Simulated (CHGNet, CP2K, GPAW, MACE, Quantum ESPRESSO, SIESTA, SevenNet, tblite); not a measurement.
# Which run comes nearest? ZnTeH4N2 (P2_1) (96 atoms)

The cell holds 96 atoms: 12 Zn, 12 Te, 48 H and 24 N. Cell: a = 12.667 Å, b = 13.811 Å, c = 7.303 Å, α = 90.0°, β = 98.9°, γ = 90.0°. It derives from ZnTeH4N2 (P2_1), repeated 3×2×1. ZnTeH4N2, space group P2_1, structure from the Crystallography Open Database, 3 x 2 x 1 conventional cells; positions as listed; bonds to H set to neutron lengths (C-H 1.089, N-H 1.015, O-H 0.983, B-H 1.19 Å) where the listed ones are shorter. Then every atom was moved at random, 0.03 Å r.m.s. a Cartesian component (hydrogen 0.6 of that).

Geometry: as in the input.

The reference, a calculation:

| Property | Result |
| --- | --- |
| method | Kohn-Sham DFT, PBE, SSSP efficiency 1.3.0 pseudopotentials, plane waves (Quantum ESPRESSO 7.5); sssp-pbe-1.3.0-efficiency, cutoffs 60/480 Ry, Γ point |
| r.m.s. force component | 0.929 eV/Å |
| longest force | 4.68 eV/Å |
| pressure | 3.176 GPa |
| gap (highest filled to lowest empty level) | 2.235 eV |
| time | 7.4 min on 2 MPI ranks of Arm Neoverse V2, shared host |
| CPU time | 15 min |

Q: Estimate the differences from the reference.
- GPAW PBE, plane waves 600 eV (GPAW 26.7.0; 1 thread)
- SIESTA PBE, DZP, shift 0.01 Ry, mesh 500 Ry (SIESTA 5.4.2; 2 MPI ranks)
- SevenNet l3i5 potential (SevenNet l3i5; 1 thread)
- GPAW PBE, LCAO szp(dzp), h 0.18 Å (GPAW 26.7.0; 1 thread)
- GPAW PBE, LCAO dzp, h 0.22 Å (GPAW 26.7.0; 1 thread)
- GPAW PBE, LCAO dzp, h 0.18 Å (GPAW 26.7.0; 2 MPI ranks)
- CP2K PBE, TZVP-UZH, 800/50 Ry, diagonalisation (CP2K 2026.2; 2 threads)
- CHGNet 0.3.0 potential (CHGNet 0.3.0; 1 thread)
- CP2K PBE, DZVP-UZH, 800/50 Ry, diagonalisation (CP2K 2026.2; 2 threads)
- tblite GFN1-xTB (tblite 0.8.0; 1 thread)

Differences are against the plane-wave reference, forces as r.m.s. over components; share is that over the reference's r.m.s. force, slope the least-squares factor from reference forces to these. Total energies of different programs have different zeros and aren't compared.

```csv
run,"Δ force, r.m.s. (meV/Å)",share (%),slope,Δ pressure (GPa),Δ gap (eV),cores,CPU time,memory (GiB)
reference,-,-,-,-,-,2,15 min,3.4
"GPAW PBE, plane waves 600 eV",64.0,6.89,1.022,-2.80,0.0041,1,-,-
"SIESTA PBE, DZP, shift 0.01 Ry, mesh 500 Ry",335,36.0,1.091,0.619,0.241,2,-,-
SevenNet l3i5 potential,92.4,9.95,0.961,-0.138,-,1,-,-
"GPAW PBE, LCAO szp(dzp), h 0.18 Å (coarse)",1364,147,1.196,-,0.345,1,-,-
"GPAW PBE, LCAO dzp, h 0.22 Å (coarse)",375,40.4,1.105,-,0.0557,1,-,-
"GPAW PBE, LCAO dzp, h 0.18 Å",347,37.4,1.067,-,0.0547,2,-,-
"CP2K PBE, TZVP-UZH, 800/50 Ry, diagonalisation",77.4,8.33,1.032,0.63,-0.0098,2,-,-
CHGNet 0.3.0 potential,153,16.4,0.972,0.216,-,1,-,-
"CP2K PBE, DZVP-UZH, 800/50 Ry, diagonalisation",87.6,9.43,1.041,0.558,-0.0515,2,-,-
tblite GFN1-xTB,383,41.2,0.930,-1.92,-,1,-,-
```

Rows marked coarse were listed beforehand as settings not expected to be converged; some can still land near the reference.

CPU time is summed over cores on a shared host, where runs went side by side, so it is rough. Memory under MPI is the largest rank's times the ranks.

PBE on plane waves or a grid with other potentials, cutoffs or grids, coarse settings apart, differs from the reference by 6.9 % (GPAW PBE, plane waves 600 eV) of the r.m.s. force; potentials, valence shells or grid differ, and the table alone doesn't part them. The PBE runs in local orbitals, coarse settings apart, differ by 8.3 % (CP2K PBE, TZVP-UZH, 800/50 Ry, diagonalisation) to 37 % (GPAW PBE, LCAO dzp, h 0.18 Å); basis, grid and potentials can all enter. Tight binding differs by 41 % (tblite GFN1-xTB); it is another model, with fitted parameters of its own, and the xTB methods hold dispersion. Machine-learned potentials differ by 10.0 % (SevenNet l3i5 potential) to 16 % (CHGNet 0.3.0 potential); they were trained on other programs' data. Periodic xTB results under one method name differ between programs and library versions. With short bonds to hydrogen, sets of potentials differ among themselves by several per cent in forces even at converged cutoffs, so the reference isn't exact here either. Machine-learned potentials mimic data converged in k, so the reference's own k-point error enters their differences. The electronic-structure runs sample only Γ, in a cell whose shortest periodic width is 7 Å.

[Logs are printed without paths, hosts, clocks, repeated set-up lines and the standing remarks that a program may print on its own settings, such as how far it seeks lower states.]

[Hosts, paths, dates, database ids (printed as entryN), source tags and the programs' standing remarks are cut or masked in the printed files.]
